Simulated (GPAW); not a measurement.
# Calculated records

## Core-hole calculation of the S K edge in Cu2GeS3 (Cc)

The structure is monoclinic, space group Cc (No. 9). The conventional cell has a = 6.418 Å, b = 11.203 Å, c = 6.440 Å, α = 90.00°, β = 109.07°, γ = 90.00°. Ge has 4 S at 2.21 to 2.35 Å nearest. Cu has 4 S at 2.27 to 2.30 Å nearest. Nearest to Cu lie 4 S at 2.28 to 2.31 Å. S has 2 Cu at 2.30 to 2.31 Å and 2 Ge at 2.32 to 2.35 Å nearest. Nearest to S lie 1 Ge at 2.21 Å and 3 Cu at 2.27 to 2.28 Å. S has 1 Ge at 2.21 Å and 3 Cu at 2.27 to 2.28 Å nearest. Farther neighbours and most contacts between anions are not listed.

```xyz
12
Lattice="3.2089 -5.6015 0.0000 3.2089 5.6015 0.0000 -2.1043 0.0000 6.0862" Properties=species:S:1:pos:R:3 pbc="T T T"
Ge    3.2847   -0.9795    2.3079
Ge    2.2326    0.9795    5.3510
Cu    3.2267    2.7789    2.1925
Cu   -0.0158    0.9522    2.1912
Cu    2.1745   -2.7789    5.2356
Cu   -1.0680   -0.9522    5.2343
S     2.1427    0.9216    3.0038
S     1.0906   -0.9216    6.0470
S     1.1381   -4.6556    5.9936
S     2.1903    4.6556    2.9504
S     1.1149    2.7686    6.0084
S     2.1671   -2.7686    2.9653
```

```yaml
method: X-ray absorption from dipole matrix elements to empty bands, plane-wave PAW LDA (and 1 further level or step)
program: GPAW 26.7.0
settings_of_one_run: absorber element S, edge K, core hole XCH, cutoff 430 eV, 3×3×3 k-mesh, smearing width 0.1 eV, charge keyword -1 e, hole distance 6.418 Å, k mesh spectrum 4×4×4, empty bands 133, core width tabulated 0.59 eV
cost: 8 runs, 13 min in all on 4 MPI ranks of Arm Neoverse V2, shared host (the runs of this entry)
notes: 1 further run of this session is left out of this account as redundant. The unit cell’s mesh shows no gap over 0.35 eV. That is right for a metallic compound; for a small-gap or correlated insulator it would be the fault of the functional or of the assumed magnetic order, and the hole would be screened too well. The holes are only 6.4 Å apart, so the shape is probably not converged with cell size; no larger cell was run here. The mesh is coarse (0.29 Å⁻¹ between points), so small maxima may be mesh ripples. The structure is a computed Materials Project entry and may be a hypothetical form.
absorber_and_edge: S K, atom 7 of the ground-state input (counted from 1)
surroundings: 1 Cu at 2.30 Å, 1 Cu at 2.31 Å, 1 Ge at 2.32 Å and 1 Ge at 2.35 Å (tetrahedral, site symmetry 1)
highest_intensity_below_16_ev: 0.3 eV above the zero, height 2.18
photon_energy_of_the_zero_with_the_added_terms: 2458.0 eV (raw 2474.8 eV; LDA puts this hole about 9 eV below PBE, itself good to a few eV)
```

The S K edge of atom 7, with 1 Cu at 2.30 Å, 1 Cu at 2.31 Å, 1 Ge at 2.32 Å and 1 Ge at 2.35 Å (tetrahedral, site symmetry 1), has its highest intensity of the first 16 eV at 0.3 eV above the zero, near 2458 eV in photon energy (LDA puts this hole about 9 eV below PBE, itself good to a few eV), 2.2 times the mean level of the first 20 eV (Gaussian full width 0.9 eV up to 4 eV, rising linearly to 3.5 eV at 25 eV). The S K spectra of the 3 sites differ in shape by up to 27 % r.m.s. after the best shift, and their zeros spread over 0.41 eV.

[Logs are printed without paths, hosts, clocks, repeated set-up lines and the standing remarks that a program may print on its own settings, such as how far it seeks lower states.]

[Hosts, paths, dates, database ids (printed as entryN), source tags and the programs' standing remarks are cut or masked in the printed files.]

[Lists of maxima count a maximum above −3 eV only where it reaches 4 % of the highest in the window and stands out from its surroundings by 2 % of it (1.5 % where it reaches 55 %); shoulders and weaker maxima are passed over, and of the rest the first, up to two pre-edge ones and the few strongest are named.]
